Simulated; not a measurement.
# Spin–orbit splitting of the Zr 3d photoemission lines, interpolated between Y and Nb

## What is wanted

Photoemission spectra of zirconium films often hold several chemical states at once, and the 3d(3/2) line of one state can lie under the 3d(5/2) line of another. A fit can separate them only if the distance between the two lines of each doublet, and their area ratio, are known beforehand. This memo estimates both for Zr, with the position of each line about the common centre of gravity.

## The model

For an electron in a central potential energy $V(r)$, the spin–orbit term to leading order in $1/c^2$ is

$$H_{so}=\xi\,\mathbf l\cdot\mathbf s,\qquad \xi=\frac{\hbar^2}{2m^2c^2}\left\langle\frac1r\frac{dV}{dr}\right\rangle ,$$

with $\mathbf l$ and $\mathbf s$ in units of $\hbar$. Squaring $\mathbf j=\mathbf l+\mathbf s$ gives

$$\mathbf l\cdot\mathbf s=\tfrac12\left[j(j+1)-l(l+1)-\tfrac34\right],$$

which is $l/2$ for $j=l+\frac12$ and $-(l+1)/2$ for $j=l-\frac12$. The splitting is therefore $\Delta=\xi(l+\frac12)$. The levels hold $2l+2$ and $2l$ states, and

$$(2l+2)\frac{l}{2}-2l\,\frac{l+1}{2}=0,$$

so the weighted centre of gravity doesn't move.

The main approximation is to replace the field in the atom by that of a point charge $Z^*=Z-\sigma$, and to use the hydrogen-like orbital of the same charge. Then

$$\frac1r\frac{dV}{dr}=\frac{e^2}{4\pi\varepsilon_0}\frac{Z^*}{r^3}.$$

The 3d orbital has no radial node, so $R\propto r^2e^{-Z^*r/3a_B}$ and

$$\langle r^{-3}\rangle=\frac{\int_0^\infty r^{3}e^{-2Z^*r/3a_B}\,dr}{\int_0^\infty r^{6}e^{-2Z^*r/3a_B}\,dr}=\frac{3!}{6!}\left(\frac{2Z^*}{3a_B}\right)^3 .$$

This is the case $n=3$, $l=2$ of the general result $Z^{*3}/[a_B^3n^3l(l+\frac12)(l+1)]$. With $\hbar/mc=\alpha a_B$ and $\mathrm{Ry}=e^2/(8\pi\varepsilon_0a_B)$,

$$\Delta=K(Z-\sigma)^4,\qquad K=\frac{\alpha^2\,\mathrm{Ry}}{n^3l(l+1)} .$$

One known doublet fixes $\sigma$; two show how it drifts with $Z$. Zr lies between Y and Nb, so the drift is interpolated.

## Input

| quantity | symbol | value | unit | origin |
| --- | --- | --- | --- | --- |
| principal quantum number | $n$ | 3 | – | label of the shell |
| orbital quantum number | $l$ | 2 | – | label of the shell |
| atomic number of Zr | $Z$ | 40 | – | periodic table |
| atomic number of Nb | $Z_a$ | 41 | – | periodic table |
| 3d spin-orbit splitting of Nb from the relativistic core of a core-hole calculation on Nb₁₆H₃C | $\Delta_a$ | 2.76 | eV | computed [1] |
| atomic number of Y | $Z_b$ | 39 | – | periodic table |
| 3d spin-orbit splitting of Y from the relativistic core of a core-hole calculation on Y | $\Delta_b$ | 2.04 | eV | computed [2] |

[1] Computed: unnamed code, DFT, PBE, plane-wave PAW, default files, scalar-relativistic.

[2] Computed: unnamed code, DFT, PBE, plane-wave PAW, JTH files, scalar-relativistic.

Constants: $hc$ = 1239.8 eV nm; $e^2/4\pi\varepsilon_0$ = 14.4 eV Å; $\mathrm{Ry}$ = 13.606 eV.

The runs behind the two doublets treat the valence electrons without spin–orbit coupling; the splittings come from their relativistic treatment of the core. The Nb value belongs to a model cell of niobium with hydrogen and carbon. It can stand for the element because a core doublet changes little between compounds. Starting structures of one or more of the runs used in this memo came from the Crystallography Open Database.

## Working

With $\hbar=h/2\pi$ and $hc=12398$ eV Å, the fine-structure constant is

$$\alpha=\frac{2\pi\times14.4\ \text{eV Å}}{12398\ \text{eV Å}}=0.007298 .$$

The prefactor is

$$K=\frac{0.007298^2\times13.606\ \text{eV}}{3^3\times2\times3}=4.473\times10^{-6}\ \text{eV}.$$

The screening constants of Nb and Y follow by taking the square root twice:

$$\sigma_a=41-\left(\frac{2.76}{4.473\times10^{-6}}\right)^{1/4}=12.97,$$

$$\sigma_b=39-\left(\frac{2.04}{4.473\times10^{-6}}\right)^{1/4}=13.01 .$$

The size is sensible: the ten electrons of the first two shells, plus a few for the partial screening by the third. It is smaller than the screening that fixes the binding energy, because spin–orbit coupling weighs the field close to the nucleus.

With the Nb constant alone,

$$\Delta^{(1)}=4.473\times10^{-6}\ \text{eV}\times(40-12.97)^4=2.39\ \text{eV}.$$

With $\sigma$ linear in $Z$ through both neighbours,

$$\sigma(40)=12.97+(13.01-12.97)\,\frac{40-41}{39-41}=12.99,$$

$$\Delta^{(2)}=4.473\times10^{-6}\ \text{eV}\times(40-12.99)^4=2.38\ \text{eV}.$$

The spin–orbit constant is

$$\xi=\frac{2.38\ \text{eV}}{2+\frac12}=0.952\ \text{eV}.$$

The $j=5/2$ electron level lies higher, so its line has the lower binding energy. Measured from the centre of gravity on the binding-energy scale,

$$\delta_+=-\frac{0.952\ \text{eV}\times2}{2}=-0.952\ \text{eV},$$

$$\delta_-=+\frac{0.952\ \text{eV}\times3}{2}=+1.43\ \text{eV}.$$

If the areas follow the number of states, their ratio is

$$\frac{I_+}{I_-}=\frac{l+1}{l}=\frac32=1.50 .$$

## The answer and its doubt

| quantity | this estimate | held against | unit | estimate less reference |
| --- | --- | --- | --- | --- |
| splitting, two-element screening, against measurement (Zr 3d5/2-3d3/2 core-level splitting) | 2.38 | 2.41 (a) | eV | −0.030 (−1.2 %) |
| splitting, two-element screening, against measurement (Zr 3d5/2-3d3/2 core-level splitting) | 2.38 | 2.37 (b) | eV | +0.010 (+0.4 %) |
| splitting, one-element screening, against the same measurement | 2.39 | 2.41 (a) | eV | −0.020 (−0.8 %) |
| splitting, against the relativistic core of a calculation on Zr₃C₂Cl₂ | 2.38 | 2.38 (c) | eV | 0 (+0.0 %) |

(a) Measured: "Electronic Properties and Bonding in ZrHx Thin Films Investigated by Valence-Band X-ray Photoelectron Spectroscopy" (2017, arXiv:1711.01580); XPS, monochromatic Al K-alpha; commercial 99.9% Zr target; core-level splitting from peak positions of a commercial Zr target.

(b) Measured: "Effect of Growth Temperature on the Structural and Electrical Properties of ZrO2 Films Fabricated by Atomic Layer Deposition Using a CpZr[N(CH3)2]3/C7H8 Cocktail Precursor" (2018, PubMed Central 5872965); XPS; ALD film grown at 300 C with ozone; difference of fitted peak positions for the 300 °C film; the three films span 2.37–2.38 eV.

(c) Full calculation, as in [1].

The estimated separation is 2.38 eV, with 3d(5/2) 0.952 eV below the centre of gravity and 3d(3/2) 1.43 eV above it. The separation lies between the values measured on a zirconium target and on an oxide film, so it agrees with experiment within the scatter of the two. A doubt of 0.03 eV is reasonable.

The agreement tests less than it seems to. Since $\sigma$ is linear in $Z$, so is $\Delta^{1/4}$, and for Zr, midway between the neighbours,

$$\Delta^{1/4}=\tfrac12\left(\Delta_a^{1/4}+\Delta_b^{1/4}\right).$$

The prefactor $K$ has dropped out. The absolute strength of the coupling comes from the computed doublets, and a relative error common to both would pass unchanged into the answer. The match with the calculation on Zr₃C₂Cl₂ confirms the interpolation; only the measurements test the scale.

The drift of $\sigma$ should not be read as physics here. Half a unit in the last digit of either input doublet moves its $\sigma$ by 0.01 to 0.02, so the difference between Y and Nb barely exceeds the rounding, and the two runs used different PAW files.

The model is less safe outside the interval between its reference elements. A shift $\delta\sigma$ changes $\Delta$ by the fraction $4\delta\sigma/Z^*$, so an error of 0.1 in $\sigma$ would cost about 1.5 %. The model also fails where the core hole couples by exchange to a localised open valence shell, which spreads each line into a multiplet. That is no concern for the oxide, whose Zr 4d shell is formally empty.

To do better than a few hundredths of an eV, the separation should be fitted freely on a clean, single-state zirconium reference, with the spectrometer and pass energy used for the samples. On the computing side, the next step is a fully relativistic calculation with the hole placed in each of the two levels in turn.

## Use in a fit

Each chemical state gets one doublet, with the separation held at 2.38 eV and the area ratio at 1.50. If the separation is wrong by $\epsilon$, the fit shares the error between the lines. For resolved lines of equal width, limited by counting noise, each position carries a weight proportional to its area. Minimising $I_+x^2+I_-(\epsilon-x)^2$ then gives the displacement of the 3d(5/2) line,

$$x=\frac{I_-}{I_++I_-}\,\epsilon=\frac25\,\epsilon .$$

An error of 0.03 eV thus moves the 3d(5/2) line by about 0.01 eV, which is harmless when chemical shifts of a tenth of an eV or more are sought.

Weak components are less forgiving. A misplaced line leaves a residual of the order of its displacement divided by its width, so roughly one or two percent of the peak height for an error of 0.03 eV in the separation and lines 1 eV wide. A minority state of that size should be claimed only with a separation taken from the reference sample.

Measured cost of this study's runs, whether or not they are used above (PBE), on shared hosts:

| run | formula | atoms | k-mesh | cutoff | hardware | wall time |
| --- | --- | --- | --- | --- | --- | --- |
| relaxation of atoms | Nb16H3C | 20 | 6×6×1 | 420 eV | 8 threads of Intel Xeon 6975P-C (Granite Rapids) | 2.1 min |
| SCF and core-level binding energies | Nb16H3C | 20 | 8×8×1 | 420 eV | 8 threads of Intel Xeon 6975P-C (Granite Rapids) | 2.6 min |
| SCF and core-level binding energies | Y | 6 | 8×8×8 | 900 eV | 4 threads of Arm Neoverse V1 | 98 s |
| cell relaxation | Zr3C2Cl2 | 7 | 12×12×1 | 420 eV | 4 threads of Arm Neoverse V1 | 20 s |
| SCF and core-level binding energies | Zr3C2Cl2 | 28 | 6×6×1 | 420 eV | 4 threads of Arm Neoverse V1 | 2.8 min |
